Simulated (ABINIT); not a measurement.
# AlN (P6_3mc): a self-consistent loop beyond G0W0, cycle by cycle, part 3 of 3

Wanted: G0W0 and self-consistent gaps of AlN (P6_3mc), with the cost of the cycles.

ABINIT 10.8.3; LDA and many-body steps on it, plane waves. Known limits of the many-body steps: not at the basis limit; coarse k mesh.

So far. Step 11 (QSGW, cycle 3): Against the cycle before, the gap moves by +0.153 eV.

The database entry behind the starting cell differs from later determinations by our own check (inner coordinate u about 0.002 short), so it need not match the best structure at ambient conditions.

### 14. QSGW, cycle 4

This step: QSGW on LDA, plane waves, norm-conserving pseudopotentials.

Contents of run.abi:

```
acell 3*1.0 Angstrom
rprim 
  3.113000000011 -0.000000000003 0.000000000000
  -1.556500000003 2.695937081992 0.000000000000
  0.000000000000 0.000000000000 4.981000000000
ntypat 2
znucl 13 7
natom 4
typat 1 1 2 2
xred 
  0.333333333333 0.666666666667 0.000000000000
  0.666666666667 0.333333333333 0.500000000000
  0.333333333333 0.666666666667 0.380000000000
  0.666666666667 0.333333333333 0.880000000000
pp_dirpath "pseudos"
pseudos "Al.upf, N.upf"
ecut 36
ngkpt 3 3 2
nshiftk 1
shiftk 0 0 0
kptopt 1
chksymbreak 0
istwfk *1
occopt 1
irdwfk 1
optdriver 4
nband 86
gwcalctyp 28
ecutsigx 36
symsigma 0
nkptgw 6
kptgw 
  0.0000000000 0.0000000000 0.0000000000
  0.3333333333 0.0000000000 0.0000000000
  0.3333333333 0.3333333333 0.0000000000
  0.0000000000 0.0000000000 0.5000000000
  0.3333333333 0.0000000000 0.5000000000
  0.3333333333 0.3333333333 0.5000000000
bdgw 
  1 22
  1 22
  1 22
  1 22
  1 22
  1 22
ecuteps 6.1
irdscr 1
ppmodel 1
irdqps 1
rhoqpmix 0.3
indata_prefix "in"
outdata_prefix "out"
tmpdata_prefix "tmp"
```

On the command line:

```console
$ OMP_NUM_THREADS=1 mpirun -n 4 abinit run.abi > log
```

Output:

```text
.Version 10.8.3 of ABINIT. v10.8.2 released Aug 2026.

 Symmetries : space group P6_3 m c (#186); Bravais hP (primitive hexag.)
[... echo of the input left out ...]
== DATASET  1 ==================================================================
-   mpi_nproc: 4, omp_nthreads: 1 (-1 if OMP is not activated)

--- !DatasetInfo
iteration_state: {dtset: 1, }
dimensions: {natom: 4, nkpt: 6, mband: 86, nsppol: 1, nspinor: 1, nspden: 1, mpw: 2934, }
cutoff_energies: {ecut:  36.0, pawecutdg:  -1.0, }
[...]
.  kptgw no:  4; Maximum DeltaE = (   0.375   0.406) for band index:  1
.  kptgw no:  5; Maximum DeltaE = (  -0.139   0.023) for band index:  2
.  kptgw no:  6; Maximum DeltaE = (  -0.092   0.019) for band index:  2

== END DATASET(S) ==============================================================
================================================================================

 -outvars: echo values of variables after computation  --------
           etotal      0.0000000000E+00
            nband          86
             nkpt           6
          spgroup         186
 [... the other variables as echoed above ...]

 Calculation completed.
```

Run time: 42 s. Hardware: 4 MPI ranks of Arm Neoverse V1, shared host; peak memory 0.79 GiB; 2.8 min of CPU time.

This step gave:

```
quasiparticle gap on the mesh                         : 6.462 eV
gap of the density functional on the mesh             : 4.255 eV
k of the valence top                                  : 0, 0, 0
k of the conduction bottom                            : 0, 0, 0
least direct quasiparticle gap on the computed points : 6.462 eV
```

Against the cycle before, the gap moves by +0.067 eV.

### 15. Screening, 3×3×2 mesh, 86 bands, screening to 166 eV

This step: RPA screening on LDA, plane waves, norm-conserving pseudopotentials.

Contents of run.abi:

```
acell 3*1.0 Angstrom
rprim 
  3.113000000011 -0.000000000003 0.000000000000
  -1.556500000003 2.695937081992 0.000000000000
  0.000000000000 0.000000000000 4.981000000000
ntypat 2
znucl 13 7
natom 4
typat 1 1 2 2
xred 
  0.333333333333 0.666666666667 0.000000000000
  0.666666666667 0.333333333333 0.500000000000
  0.333333333333 0.666666666667 0.380000000000
  0.666666666667 0.333333333333 0.880000000000
pp_dirpath "pseudos"
pseudos "Al.upf, N.upf"
ecut 36
ngkpt 3 3 2
nshiftk 1
shiftk 0 0 0
kptopt 1
chksymbreak 0
istwfk *1
occopt 1
irdwfk 1
optdriver 3
nband 86
ecuteps 6.1
inclvkb 2
awtr 1
symchi 1
gwcalctyp 28
mbpt_sciss 2.487 eV
nqptdm 1
qptdm 
  0 0 0
indata_prefix "in"
outdata_prefix "out"
tmpdata_prefix "tmp"
```

Output:

```text
.Version 10.8.3 of ABINIT. v10.8.2 released Aug 2026.

 Symmetries : space group P6_3 m c (#186); Bravais hP (primitive hexag.)
[... echo of the input left out ...]
== DATASET  1 ==================================================================
-   mpi_nproc: 4, omp_nthreads: 1 (-1 if OMP is not activated)

--- !DatasetInfo
iteration_state: {dtset: 1, }
dimensions: {natom: 4, nkpt: 6, mband: 86, nsppol: 1, nspinor: 1, nspden: 1, mpw: 2934, }
cutoff_energies: {ecut:  36.0, pawecutdg:  -1.0, }
[...]
[... chi0 elements left out ...]
 For q-point:  0.000010 0.000020 0.000030
  dielectric constant =   4.0989
  dielectric constant without local fields =   4.4298

  Average fulfillment of the sum rule on Im[epsilon] for q-point    1 :     83.10  [%]
[... wings left out ...]
== END DATASET(S) ==============================================================
================================================================================

 -outvars: echo values of variables after computation  --------
           etotal      0.0000000000E+00
            nband          86
             nkpt           6
          spgroup         186
 [... the other variables as echoed above ...]

 Calculation completed.
```

Wall time 4 s (4 MPI ranks); peak memory 0.4 GiB.

Numbers from this step:

| Item | Value |
| --- | --- |
| ε∞ with local fields, on this mesh, along the program's q direction | 4.099 |
| the same without local fields | 4.430 |
| plasma frequency | 22.97 eV |
| plane waves in the screening matrix | 197 |

This screening uses the functional's bands under a rigid shift, the mean opening of the cycle before.

### 16. Screening, 3×3×2 mesh, 86 bands, screening to 166 eV

This step: RPA screening on LDA from quasiparticle energies and orbitals, plane waves, norm-conserving pseudopotentials.

Edit run.abi of step 15 so:

```diff
@@ -31,7 +31,11 @@
 symchi 1
+irdqps 1
 gwcalctyp 28
-mbpt_sciss 2.487 eV
-nqptdm 1
+nqptdm 5
 qptdm 
-  0 0 0
+  0.3333333333 0.0000000000 0.0000000000
+  0.3333333333 0.3333333333 0.0000000000
+  0.0000000000 0.0000000000 0.5000000000
+  0.3333333333 0.0000000000 0.5000000000
+  0.3333333333 0.3333333333 0.5000000000
 indata_prefix "in"
```

Contents of mrgscr.stdin:

```
2
merged
q0_SCR
out_SCR
1
```

On the command line:

```console
$ OMP_NUM_THREADS=1 mpirun -n 4 abinit run.abi > log; mrgscr < mrgscr.stdin
```

Output:

```text
.Version 10.8.3 of ABINIT. v10.8.2 released Aug 2026.

 Symmetries : space group P6_3 m c (#186); Bravais hP (primitive hexag.)
[... echo of the input left out ...]
== DATASET  1 ==================================================================
-   mpi_nproc: 4, omp_nthreads: 1 (-1 if OMP is not activated)

--- !DatasetInfo
iteration_state: {dtset: 1, }
dimensions: {natom: 4, nkpt: 6, mband: 86, nsppol: 1, nspinor: 1, nspden: 1, mpw: 2934, }
cutoff_energies: {ecut:  36.0, pawecutdg:  -1.0, }
[...]
q-point number  1        q = ( 0.333333, 0.000000, 0.000000) [r.l.u.]
--------------------------------------------------------------------------------
[... chi0 elements left out ...]
  Average fulfillment of the sum rule on Im[epsilon] for q-point    2 :     90.72  [%]

--------------------------------------------------------------------------------
  q-point number  2        q = ( 0.333333, 0.333333, 0.000000) [r.l.u.]
--------------------------------------------------------------------------------
[... chi0 elements left out ...]
  Average fulfillment of the sum rule on Im[epsilon] for q-point    3 :     86.67  [%]

 [... 3 further q-points ...]
```

Run time: 4.8 s. Hardware: 4 MPI ranks; peak memory 0.41 GiB; 19 s of CPU time.

Numbers from this step:

```yaml
plasma_frequency: 22.97 eV
plane_waves_in_the_screening_matrix: 197
```

This screening reads the quasiparticle levels of the cycle before.

### 17. QSGW, cycle 5

This step: QSGW on LDA, plane waves, norm-conserving pseudopotentials.

Edit run.abi of step 16 so:

```diff
@@ -25,12 +25,10 @@
 irdwfk 1
-optdriver 3
+optdriver 4
 nband 86
-ecuteps 6.1
-inclvkb 2
-awtr 1
-symchi 1
-irdqps 1
 gwcalctyp 28
-nqptdm 5
-qptdm 
+ecutsigx 36
+symsigma 0
+nkptgw 6
+kptgw 
+  0.0000000000 0.0000000000 0.0000000000
   0.3333333333 0.0000000000 0.0000000000
@@ -40,2 +38,14 @@
   0.3333333333 0.3333333333 0.5000000000
+bdgw 
+  1 22
+  1 22
+  1 22
+  1 22
+  1 22
+  1 22
+ecuteps 6.1
+irdscr 1
+ppmodel 1
+irdqps 1
+rhoqpmix 0.3
 indata_prefix "in"
```

On the command line:

```console
$ OMP_NUM_THREADS=1 mpirun -n 4 abinit run.abi > log
```

Output:

```text
.Version 10.8.3 of ABINIT. v10.8.2 released Aug 2026.

 Symmetries : space group P6_3 m c (#186); Bravais hP (primitive hexag.)
[... echo of the input left out ...]
== DATASET  1 ==================================================================
-   mpi_nproc: 4, omp_nthreads: 1 (-1 if OMP is not activated)

--- !DatasetInfo
iteration_state: {dtset: 1, }
dimensions: {natom: 4, nkpt: 6, mband: 86, nsppol: 1, nspinor: 1, nspden: 1, mpw: 2934, }
cutoff_energies: {ecut:  36.0, pawecutdg:  -1.0, }
[...]
.  kptgw no:  4; Maximum DeltaE = (  -0.303   0.016) for band index:  2
.  kptgw no:  5; Maximum DeltaE = (   0.020   0.037) for band index:  1
.  kptgw no:  6; Maximum DeltaE = (   0.014   0.034) for band index:  1

== END DATASET(S) ==============================================================
================================================================================

 -outvars: echo values of variables after computation  --------
           etotal      0.0000000000E+00
            nband          86
             nkpt           6
          spgroup         186
 [... the other variables as echoed above ...]

 Calculation completed.
```

Run time: 42 s. Hardware: 4 MPI ranks; peak memory 0.79 GiB; 2.8 min of CPU time.

This step gave:

| Property | Result |
| --- | --- |
| quasiparticle gap on the mesh | 6.475 eV |
| gap of the density functional on the mesh | 4.255 eV |
| k of the valence top | 0, 0, 0 |
| k of the conduction bottom | 0, 0, 0 |
| least direct quasiparticle gap on the computed points | 6.475 eV |

Against the cycle before, the gap moves by +0.013 eV.

### 18. Side by side

Times are wall times on 4 MPI ranks of Arm Neoverse V1, shared host, good to a factor of about two. A run's time includes the screening step that it read.

```tsv
run	mesh	bands	screening cutoff (eV)	DFT gap (eV)	gap on the mesh (eV)	direct (eV)	ε∞ used	time
G0W0	3×3×2	86	166	4.255	5.654	5.654	4.98	12 s
QSGW, cycle 1	3×3×2	86	166	4.255	5.988	5.988	4.98	48 s
QSGW, cycle 2	3×3×2	86	166	4.255	6.242	6.242	4.24	51 s
QSGW, cycle 3	3×3×2	86	166	4.255	6.395	6.395	4.16	51 s
QSGW, cycle 4	3×3×2	86	166	4.255	6.462	6.462	4.12	51 s
QSGW, cycle 5	3×3×2	86	166	4.255	6.475	6.475	4.10	51 s
```

### 19. What came out

* G0W0: 5.654 eV
* QSGW, cycle 1: 5.988 eV
* QSGW, cycle 2: 6.242 eV
* QSGW, cycle 3: 6.395 eV
* QSGW, cycle 4: 6.462 eV
* QSGW, cycle 5: 6.475 eV
* known limits: not at the basis limit; coarse k mesh

Only the bands that the input lists are updated; the others, empty or deep, keep the functional's energies or take a rigid shift. QSGW ends at 6.47 eV, +0.82 eV from G0W0, after 5 cycles that took 4.1 min beside the first screening; the last moved the gap by 0.013 eV. Bands and cutoff are finite, so the gap is not at the basis limit. The miss can reach some tenths of an eV and take either sign; the mesh is an error of its own. The 3×3×2 mesh is coarse for this cell, which bears on the long-range parts of exchange and screening. In the updated screening the q = 0 part is built from Kohn-Sham bands under a rigid shift, the other q from the quasiparticle levels.

[Paths, hosts, dates, memory and timing lines, banners, echoed tables and standing remarks are left out of the program output.]

[Logs are printed without paths, hosts, clocks, repeated set-up lines and the standing remarks that a program may print on its own settings, such as how far it seeks lower states.]

[Runs of the session that timed out or met a known fault of the program may be left out.]

[Hosts, paths, dates, database ids (printed as entryN), source tags and the programs' standing remarks are cut or masked in the printed files.]

[G0W0 gaps are taken among the corrected bands and points alone; a level outside them can change the order at an edge.]

[Where the unnamed code stands beside ABINIT at settings called matched, ABINIT's density can come from a denser mesh and the files from another edition; pairs whose starting gaps differed by over 0.03 eV were left out, so agreement reads better than it is.]
